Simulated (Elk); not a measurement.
## LiCl (Fm-3m): optical spectra by all-electron TDDFT kernels and BSE

Wanted: ε₂ and ε(0) of LiCl (Fm-3m) at five levels, with cost.

Method: PBE with a scissors shift, linear response and BSE, all-electron APW+lo, in Elk 11.2.3 (patched build).

## Step 1: The starting structure

It takes space group Fm-3m (No. 225, cubic). Conventional cell: a = 5.143 Å, b = 5.143 Å, c = 5.143 Å, α = 90.00°, β = 90.00°, γ = 90.00°. Nearest to Li lie 6 Cl at 2.57 Å. Nearest to Cl lie 6 Li at 2.57 Å. Farther neighbours and most contacts between anions are not listed.

The cell and positions come from the Crystallography Open Database and are kept as given unless a step says otherwise.

## Step 2: Ground state

Contents of elk.in:

```
tasks
  0

xctype
  20

rgkmax
  8.5

gmaxvr
  18.0

lmaxapw
  10

lmaxo
  8

nxlo
  2

lorbcnd
  .true.

autolinengy
  .true.

tshift
  .false.

ngridk
  8 8 8

swidth
  0.0005

maxscl
  80

sppath
  './'

avec
  0.0000000000 4.8594307295 4.8594307295
  4.8594307295 0.0000000000 4.8594307295
  4.8594307295 4.8594307295 -0.0000000000

atoms
  2
  'Li.in'
  1
  0.0000000000 0.0000000000 0.0000000000
  'Cl.in'
  1
  0.5000000000 0.5000000000 0.5000000000
```

Run with:

```sh
> OMP_NUM_THREADS=4 elk > log
```

Numbers of over 12 decimals in the logs are rounded to 6 here.

Output:

```text
┌─────────────────────────┐
│ Elk code version 11.2.3 │
└─────────────────────────┘

All units are atomic (Hartree, Bohr, etc.)

┌─────────────────────────────────────────────────┐
│ Ground-state run starting from atomic densities │
└─────────────────────────────────────────────────┘

Lattice vectors :
   0.000000000       4.859430729       4.859430729
   4.859430729       0.000000000       4.859430729
   4.859430729       4.859430729      -0.000000000

Reciprocal lattice vectors :
 -0.6464939678      0.6464939678      0.6464939678
  0.6464939678     -0.6464939678      0.6464939678
  0.6464939678      0.6464939678     -0.6464939678

Unit cell volume      :    229.5018458
Brillouin zone volume :    1.080820124

Muffin-tin inner radius fraction :   0.1000000000E-01

Nuclei treated as point charges

Species : 1 (Li)
 parameters loaded from : Li.in
 name : lithium
 nuclear charge    :   -3.000000000
 electronic charge :    3.000000000
 atomic mass :    12652.66898
 muffin-tin radius :    1.800000000
 number of radial points in muffin-tin :    593
 inner part over the whole radius :   0.9806707936E-02
 number on inner part of muffin-tin    :    401
 approximate nuclear radius :   0.4000070961E-04
 number of mesh points to nuclear radius :    148
 atomic positions (lattice), magnetic fields (Cartesian) :
  1 :   0.00000000  0.00000000  0.00000000    0.00000000  0.00000000  0.00000000

Species : 2 (Cl)
 parameters loaded from : Cl.in
 name : chlorine
 nuclear charge    :   -17.00000000
 electronic charge :    17.00000000
 atomic mass :    64626.86550
 muffin-tin radius :    2.200000000
 number of radial points in muffin-tin :    793
 inner part over the whole radius :   0.9992010025E-02
 number on inner part of muffin-tin    :    555
 approximate nuclear radius :   0.6305718926E-04
 number of mesh points to nuclear radius :    253
 atomic positions (lattice), magnetic fields (Cartesian) :
  1 :   0.50000000  0.50000000  0.50000000    0.00000000  0.00000000  0.00000000

Total number of atoms per unit cell :    2
Total muffin-tin volume :    69.03126257
 ratio of muffin-tin to unit cell volume :   0.3007873960

Spin treatment :
 spin-unpolarised

Number of Bravais lattice symmetries :   48
Number of crystal symmetries         :   48
Crystal has inversion symmetry
Real symmetric eigensolver will be used

k-point grid :      8     8     8
k-point offset :    0.000000000       0.000000000       0.000000000
k-point set is reduced with full crystal symmetry group
Total number of k-points :       29

Muffin-tin radius times maximum |G+k| :    8.500000000
 using average radius
Maximum |G+k| for APW functions       :    4.250000000
Maximum (1/2)|G+k|²                   :    9.031250000
Maximum |G| for potential and density :    18.00000000
Constant for pseudocharge density :   10
 order of it for each species :   17  17
[...]
└─────────────────┘

Energies :
 Fermi                       :    -0.86375294475948E-01
 sum of occupied eigenvalues :     -266.22607550242
 electron kinetic            :      471.67302143440
 core electron kinetic       :      444.91431419510
 Coulomb                     :     -910.94052470157
 Coulomb potential           :     -696.53016315791
 nuclear-nuclear             :     -76.008988218623
 electron-nuclear            :     -974.58604271216
 Hartree                     :      139.65450622921
 Madelung                    :     -562.67544312262
 xc potential                :     -41.368933778902
 exchange                    :     -29.406695805391
 correlation                 :    -0.746563
 electron entropic           :    -0.10715631505286E-11
 total energy                :     -469.42076193805

Difference between fixed linearisation and Fermi energies (dlefe) :  -0.5563902211E-01

Density of states at Fermi energy :   0.2000017352E-06
 (states/Hartree/unit cell)

Estimated indirect band gap :   0.2354860530
 from k-point 1 to k-point 1
Estimated direct band gap   :   0.2354860530
 at k-point 1

Charges :
 core                        :    10.00000000
 valence                     :    10.00000000
 interstitial                :    2.165488099
 muffin-tins (core leakage)
  species : 1 (Li)
   atom 1                    :    2.090693709     (   0.000000000    )
  species : 2 (Cl)
   atom 1                    :    15.74381819     (  0.1493862239E-04)
 total in muffin-tins        :    17.83451190
 total calculated charge     :    19.99998362
 total charge                :    20.00000000
 error                       :   0.1637711554E-04

[... loops left out ...]

┌──────────────────┐
│ Loop number : 15 │
└──────────────────┘

Energies :
 Fermi                       :     0.25488093948185E-01
 sum of occupied eigenvalues :     -263.81487767175
 electron kinetic            :      471.45900344344
 core electron kinetic       :      444.71430626362
 Coulomb                     :     -910.49554938024
 Coulomb potential           :     -696.35134361796
 nuclear-nuclear             :     -76.008988218623
 electron-nuclear            :     -973.76916171259
 Hartree                     :      139.28260055097
 Madelung                    :     -562.31987757126
 xc potential                :     -38.922537497229
 exchange                    :     -29.374143327628
 correlation                 :    -0.746561
 electron entropic           :    -0.10722768054087E-11
 total energy                :     -469.15725050704

Difference between fixed linearisation and Fermi energies (dlefe) :  -0.5666651507E-01

Density of states at Fermi energy :   0.2000021480E-06
 (states/Hartree/unit cell)

Estimated indirect band gap :   0.2309172066
 from k-point 1 to k-point 1
Estimated direct band gap   :   0.2309172066
 at k-point 1

Charges :
 core                        :    10.00000000
 valence                     :    10.00000000
 interstitial                :    2.186664673
 muffin-tins (core leakage)
  species : 1 (Li)
   atom 1                    :    2.097343388     (   0.000000000    )
  species : 2 (Cl)
   atom 1                    :    15.71599194     (  0.1523394850E-04)
 total in muffin-tins        :    17.81333533
 total calculated charge     :    19.99998352
 total charge                :    20.00000000
 error                       :   0.1647532203E-04

┌──────────────────────────────┐
│ Self-consistent loop stopped │
└──────────────────────────────┘

Wrote STATE.OUT
```

Run time: 12 s. Hardware: 4 threads of Arm Neoverse V1, shared host; peak memory 0.15 GiB.

Gap 6.28 eV, least direct gap 6.28 eV on this mesh.

## Step 3: TB09 potential

The TB09 potential is fitted to give wider gaps than a GGA at the cost of a density functional; the difference of the two least direct gaps sets the scissors shift.

elk.in, as its differences from that of step 2:

```diff
@@ -4,3 +4,3 @@
 xctype
-  20
+  100 208 12
 
@@ -18,9 +18,3 @@
 
-nxlo
-  2
-
 lorbcnd
-  .true.
-
-autolinengy
   .true.
@@ -37,3 +31,12 @@
 maxscl
-  80
+  35
+
+mixtype
+  3
+
+epspot
+  1.e-5
+
+epsengy
+  1.0
```

Run with:

```sh
> OMP_NUM_THREADS=4 elk > log
```

Output:

```text
┌─────────────────────────┐
│ Elk code version 11.2.3 │
└─────────────────────────┘

All units are atomic (Hartree, Bohr, etc.)

┌─────────────────────────────────────────────────┐
│ Ground-state run starting from atomic densities │
└─────────────────────────────────────────────────┘

Lattice vectors :
   0.000000000       4.859430729       4.859430729
   4.859430729       0.000000000       4.859430729
   4.859430729       4.859430729      -0.000000000

Reciprocal lattice vectors :
 -0.6464939678      0.6464939678      0.6464939678
[...]
valence                     :    10.00000000
 interstitial                :    2.041945015
 muffin-tins (core leakage)
  species : 1 (Li)
   atom 1                    :    2.063604688     (   0.000000000    )
  species : 2 (Cl)
   atom 1                    :    15.89445030     (  0.1430543051E-04)
 total in muffin-tins        :    17.95805499
 total calculated charge     :    19.99998369
 total charge                :    20.00000000
 error                       :   0.1630587022E-04

Tran-Blaha '09 constant c :    1.339976755

┌──────────────────────────────┐
│ Self-consistent loop stopped │
└──────────────────────────────┘

Wrote STATE.OUT
[key lines of the parts left out:]
total energy                :     -438.78671226764
```

Wall time 36 s (4 threads); peak memory 0.15 GiB.

Gap 8.52 eV, least direct gap 8.52 eV on this mesh. The potential's own target was not met, but the gap had settled. The shift taken is 2.235 eV.

## Step 4: Shifted mesh for spectra

Spectra converge faster on a mesh shifted off the symmetry points, so the states are solved again there.

elk.in, as its differences from that of step 3:

```diff
@@ -4,3 +4,3 @@
 xctype
-  100 208 12
+  20
 
@@ -18,3 +18,9 @@
 
+nxlo
+  2
+
 lorbcnd
+  .true.
+
+autolinengy
   .true.
@@ -25,3 +31,3 @@
 ngridk
-  8 8 8
+  4 4 4
 
@@ -31,12 +37,9 @@
 maxscl
-  35
+  80
 
-mixtype
-  3
+vkloff
+  0.05 0.15 0.25
 
-epspot
-  1.e-5
-
-epsengy
-  1.0
+nempty
+  10
```

Run with:

```sh
> OMP_NUM_THREADS=4 elk > log
```

Output:

```text
┌─────────────────────────┐
│ Elk code version 11.2.3 │
└─────────────────────────┘

All units are atomic (Hartree, Bohr, etc.)

┌─────────────────────────────────────────────────┐
│ Ground-state run starting from atomic densities │
└─────────────────────────────────────────────────┘

Lattice vectors :
   0.000000000       4.859430729       4.859430729
   4.859430729       0.000000000       4.859430729
   4.859430729       4.859430729      -0.000000000

Reciprocal lattice vectors :
 -0.6464939678      0.6464939678      0.6464939678
[...]
Charges :
 core                        :    10.00000000
 valence                     :    10.00000000
 interstitial                :    2.185897937
 muffin-tins (core leakage)
  species : 1 (Li)
   atom 1                    :    2.097237594     (   0.000000000    )
  species : 2 (Cl)
   atom 1                    :    15.71686447     (  0.1523612836E-04)
 total in muffin-tins        :    17.81410206
 total calculated charge     :    19.99998333
 total charge                :    20.00000000
 error                       :   0.1667488460E-04

┌──────────────────────────────┐
│ Self-consistent loop stopped │
└──────────────────────────────┘

Wrote STATE.OUT
[key lines of the parts left out:]
total energy                :     -469.15711527936
```

Elapsed: 21 s, on 4 threads; peak memory 0.16 GiB.

Gap 6.40 eV, least direct gap 6.40 eV on this mesh.

## Step 5: Independent particles

The simplest spectrum: a sum over transitions, no local fields.

elk.in, as its differences from that of step 4:

```diff
@@ -1,3 +1,4 @@
 tasks
-  0
+  120
+  121
 
@@ -33,8 +34,2 @@
 
-swidth
-  0.0005
-
-maxscl
-  80
-
 vkloff
@@ -44,2 +39,20 @@
   10
+
+swidth
+  0.00551
+
+scissor
+  0.08215
+
+gmaxrf
+  2.5
+
+wplot
+  350 100 0
+  0.0 0.6438
+
+optcomp
+  1 1
+  2 2
+  3 3
```

Run with:

```sh
> OMP_NUM_THREADS=4 elk > log
```

Output:

```text
┌─────────────────────────────────┐
│ Elk code version 11.2.3 started │
└─────────────────────────────────┘

Info(readinput): the functional depends on the density's gradient
 muffin-tin radial points multiplied by    2.00000
 (not where nrmtscf is given)

┌────────────────────┐
│ Current task : 120 │
└────────────────────┘

Info(genpmat): 1 of 64 k-points
Info(genpmat): 2 of 64 k-points
[... further progress lines ...]

Info(writepmat):
 momentum matrix elements written to file PMAT.OUT

┌────────────────────┐
│ Current task : 121 │
└────────────────────┘
Info(dielectric): 1 of 64 k-points
Info(dielectric): 2 of 64 k-points
[... further progress lines ...]

Info(dielectric):
 dielectric tensor written to EPSILON_ij.OUT
 optical conductivity written to SIGMA_ij.OUT
 for components
  i = 1, j = 1
  i = 2, j = 2
  i = 3, j = 3

┌──────────────────┐
│ Elk code stopped │
└──────────────────┘
```

Elapsed: 1.1 s, on 4 threads; peak memory 0.11 GiB.

ε(0) = 2.85, tallest peak 8.56 at 11.11 eV.

## Step 6: RPA with local fields

Local fields come in through the Hartree kernel.

elk.in, as its differences from that of step 5:

```diff
@@ -1,4 +1,3 @@
 tasks
-  120
-  121
+  320
 
@@ -47,3 +46,3 @@
 gmaxrf
-  2.5
+  1.5
 
@@ -57,2 +56,5 @@
   3 3
+
+fxctype
+  1
```

Run with:

```sh
> OMP_NUM_THREADS=4 elk > log
```

Output:

```text
┌─────────────────────────────────┐
│ Elk code version 11.2.3 started │
└─────────────────────────────────┘

Info(readinput): the functional depends on the density's gradient
 muffin-tin radial points multiplied by    2.00000
 (not where nrmtscf is given)

┌────────────────────┐
│ Current task : 320 │
└────────────────────┘
Info(tddftlr): 1 of 64 k-points
Info(tddftlr): 2 of 64 k-points
[... further progress lines ...]

Info(tddftlr):
 Dielectric tensor written to EPSILON_TDDFT_ij.OUT
 Inverse written to EPSINV_TDDFT_ij.OUT
 Macroscopic part written to EPSM_TDDFT_ij.OUT
 for components
  i = 1, j = 1
  i = 2, j = 2
  i = 3, j = 3

 Faraday angle parameters Δδ and Δβ written to FARADAY.OUT
 MOKE Kerr angle written to KERR_TDDFT.OUT
 Magnetic linear dichroism (MLD) spectrum written to MLD.OUT

 Note that the q-vector is zero and therefore the head of the
 tensor is a 3 × 3 matrix and the wings are 3 × ngrf matrices

┌──────────────────┐
│ Elk code stopped │
└──────────────────┘
```

Run time: 2.1 s. Hardware: 4 threads; peak memory 0.11 GiB; 7.2 s of CPU time.

ε(0) = 2.49, tallest peak 5.93 at 11.21 eV.

## Step 7: Bootstrap kernel

The bootstrap kernel is long-ranged and tied to the screening, and can bind an exciton.

elk.in, as its differences from that of step 6:

```diff
@@ -58,3 +58,3 @@
 fxctype
-  1
+  210
```

Run with:

```sh
> OMP_NUM_THREADS=4 elk > log
```

Output:

```text
┌─────────────────────────────────┐
│ Elk code version 11.2.3 started │
└─────────────────────────────────┘

Info(readinput): the functional depends on the density's gradient
 muffin-tin radial points multiplied by    2.00000
 (not where nrmtscf is given)

┌────────────────────┐
│ Current task : 320 │
└────────────────────┘
Info(tddftlr): 1 of 64 k-points
Info(tddftlr): 2 of 64 k-points
[... further progress lines ...]
Info(tddftlr): done 10 bootstrap iterations
 head of matrix v⁻¹⸍² f_xc v⁻¹⸍² :   0.2567067025
  multiplied by -4π gives α :   -3.225871563

Info(tddftlr):
 Dielectric tensor written to EPSILON_TDDFT_ij.OUT
 Inverse written to EPSINV_TDDFT_ij.OUT
 Macroscopic part written to EPSM_TDDFT_ij.OUT
 for components
  i = 1, j = 1
  i = 2, j = 2
  i = 3, j = 3

 Faraday angle parameters Δδ and Δβ written to FARADAY.OUT
 MOKE Kerr angle written to KERR_TDDFT.OUT
 Magnetic linear dichroism (MLD) spectrum written to MLD.OUT

 Note that the q-vector is zero and therefore the head of the
 tensor is a 3 × 3 matrix and the wings are 3 × ngrf matrices

┌──────────────────┐
│ Elk code stopped │
└──────────────────┘
```

It took 2.1 s on 4 threads; peak memory 0.11 GiB.

ε(0) = 2.92, tallest peak 14.2 at 9.16 eV.

## Step 8: Adiabatic LDA kernel

A local kernel lacks the 1/q² term that binds excitons in a solid.

elk.in, as its differences from that of step 7:

```diff
@@ -58,3 +58,3 @@
 fxctype
-  210
+  3
```

Run with:

```sh
> OMP_NUM_THREADS=4 elk > log
```

Output:

```text
┌─────────────────────────────────┐
│ Elk code version 11.2.3 started │
└─────────────────────────────────┘

Info(readinput): the functional depends on the density's gradient
 muffin-tin radial points multiplied by    2.00000
 (not where nrmtscf is given)

┌────────────────────┐
│ Current task : 320 │
└────────────────────┘
Info(tddftlr): 1 of 64 k-points
Info(tddftlr): 3 of 64 k-points
[... further progress lines ...]

Info(tddftlr):
 Dielectric tensor written to EPSILON_TDDFT_ij.OUT
 Inverse written to EPSINV_TDDFT_ij.OUT
 Macroscopic part written to EPSM_TDDFT_ij.OUT
 for components
  i = 1, j = 1
  i = 2, j = 2
  i = 3, j = 3

 Faraday angle parameters Δδ and Δβ written to FARADAY.OUT
 MOKE Kerr angle written to KERR_TDDFT.OUT
 Magnetic linear dichroism (MLD) spectrum written to MLD.OUT

 Note that the q-vector is zero and therefore the head of the
 tensor is a 3 × 3 matrix and the wings are 3 × ngrf matrices

┌──────────────────┐
│ Elk code stopped │
└──────────────────┘
```

Run time: 3 s. Hardware: 4 threads; peak memory 0.11 GiB.

ε(0) = 2.59, tallest peak 6.46 at 11.16 eV.

## Step 9: Inverse dielectric matrix

The static inverse dielectric matrix screens the electron-hole attraction in the next steps.

elk.in, as its differences from that of step 8:

```diff
@@ -1,3 +1,3 @@
 tasks
-  320
+  180
 
@@ -46,3 +46,3 @@
 gmaxrf
-  1.5
+  2.5
 
@@ -56,5 +56,2 @@
   3 3
-
-fxctype
-  3
```

Run with:

```sh
> OMP_NUM_THREADS=4 elk > log
```

Output:

```text
┌─────────────────────────────────┐
│ Elk code version 11.2.3 started │
└─────────────────────────────────┘

Info(readinput): the functional depends on the density's gradient
 muffin-tin radial points multiplied by    2.00000
 (not where nrmtscf is given)

┌────────────────────┐
│ Current task : 180 │
└────────────────────┘

Info(epsinv): 1 of 8 q-points
Info(epsinv): 2 of 8 q-points
[... further progress lines ...]

Info(writeepsinv):
 inverse RPA dielectric function, ϵ⁻¹(G,G',q,w), written to EPSINV.OUT

┌──────────────────┐
│ Elk code stopped │
└──────────────────┘
```

The job ended after 18 s (4 threads; peak memory 0.11 GiB).

## Step 10: BSE

Light makes an electron and a hole together. The Bethe-Salpeter equation adds their screened attraction and their exchange, in a window of bands around the gap.

elk.in, as its differences from that of step 9:

```diff
@@ -1,3 +1,5 @@
 tasks
-  180
+  185
+  186
+  187
 
@@ -57,2 +59,8 @@
 
+nvbse
+  3
+
+ncbse
+  3
+
 sppath
```

Run with:

```sh
> OMP_NUM_THREADS=4 elk > log
```

Output:

```text
┌─────────────────────────────────┐
│ Elk code version 11.2.3 started │
└─────────────────────────────────┘

Info(readinput): the functional depends on the density's gradient
 muffin-tin radial points multiplied by    2.00000
 (not where nrmtscf is given)

┌────────────────────┐
│ Current task : 185 │
└────────────────────┘

Info(writehmlbse): setting up BSE Hamiltonian matrix
Info(hmlxbse): 1 of 64 k-points
Info(hmlxbse): 3 of 64 k-points
[... further progress lines ...]

Info(writehmlbse): BSE Hamiltonian matrix written to HMLBSE.OUT

┌────────────────────┐
│ Current task : 186 │
└────────────────────┘
Info(writeevbse): diagonalising the BSE Hamiltonian matrix

Info(writeevbse):
 BSE eigenvectors and eigenvalues written to EVBSE.OUT
 BSE eigenvalues written to EIGVAL_BSE.OUT

┌────────────────────┐
│ Current task : 187 │
└────────────────────┘

Info(dielectric_bse):
 dielectric tensor written to EPSILON_BSE_ij.OUT
 for components
  i = 1, j = 1
  i = 2, j = 2
  i = 3, j = 3

┌──────────────────┐
│ Elk code stopped │
└──────────────────┘
```

The job ended after 26 s (4 threads; peak memory 0.13 GiB; 1.9 min of CPU time).

ε(0) = 2.88, tallest peak 13.9 at 7.31 eV; lowest state 7.269 eV.

The ε₂, BSE has structure finer than the step of the table below, so its rows give means over 0.5 eV, whole bins alone (the curve runs from 0 to 17.5 eV). Peaks (eV: height): 7.31: 13.9, 7.96: 8.86, 9.31: 5.62.

Broadening 0.15 eV; scissors 2.24 eV from TB09; shifted mesh; transition window only; mean of xx, yy and zz. Limits: finite bands, cutoff and mesh; coarse k mesh; exciton not shown settled in the k mesh. Table of ε₂, BSE by photon energy; means over each step:

| photon energy (eV) | ε₂, BSE |
| --- | --- |
| 0.5 | 0.00376 |
| 1.0 | 0.00770 |
| 1.5 | 0.0120 |
| 2.0 | 0.0169 |
| 2.5 | 0.0228 |
| 3.0 | 0.0301 |
| 3.5 | 0.0396 |
| 4.0 | 0.0527 |
| 4.5 | 0.0720 |
| 5.0 | 0.103 |
| 5.5 | 0.158 |
| 6.0 | 0.280 |
| 6.5 | 0.674 |
| 7.0 | 4.54 |
| 7.5 | 7.79 |
| 8.0 | 6.12 |
| 8.5 | 1.71 |
| 9.0 | 2.61 |
| 9.5 | 5.07 |
| 10.0 | 3.77 |
| 10.5 | 3.69 |
| 11.0 | 4.01 |
| 11.5 | 4.12 |
| 12.0 | 2.70 |
| 12.5 | 2.54 |
| 13.0 | 1.99 |
| 13.5 | 0.771 |
| 14.0 | 0.273 |
| 14.5 | 0.150 |
| 15.0 | 0.0808 |
| 15.5 | 0.0557 |
| 16.0 | 0.0438 |
| 16.5 | 0.0367 |
| 17.0 | 0.0283 |

[end of part 1 of 2]

[Paths, hosts, dates, memory and timing lines, banners, echoed tables and standing remarks are left out of the program output.]

[Logs are printed without paths, hosts, clocks, repeated set-up lines and the standing remarks that a program may print on its own settings, such as how far it seeks lower states.]

[Runs of the session that timed out or met a known fault of the program may be left out.]

[Hosts, paths, dates, database ids (printed as entryN), source tags and the programs' standing remarks are cut or masked in the printed files.]
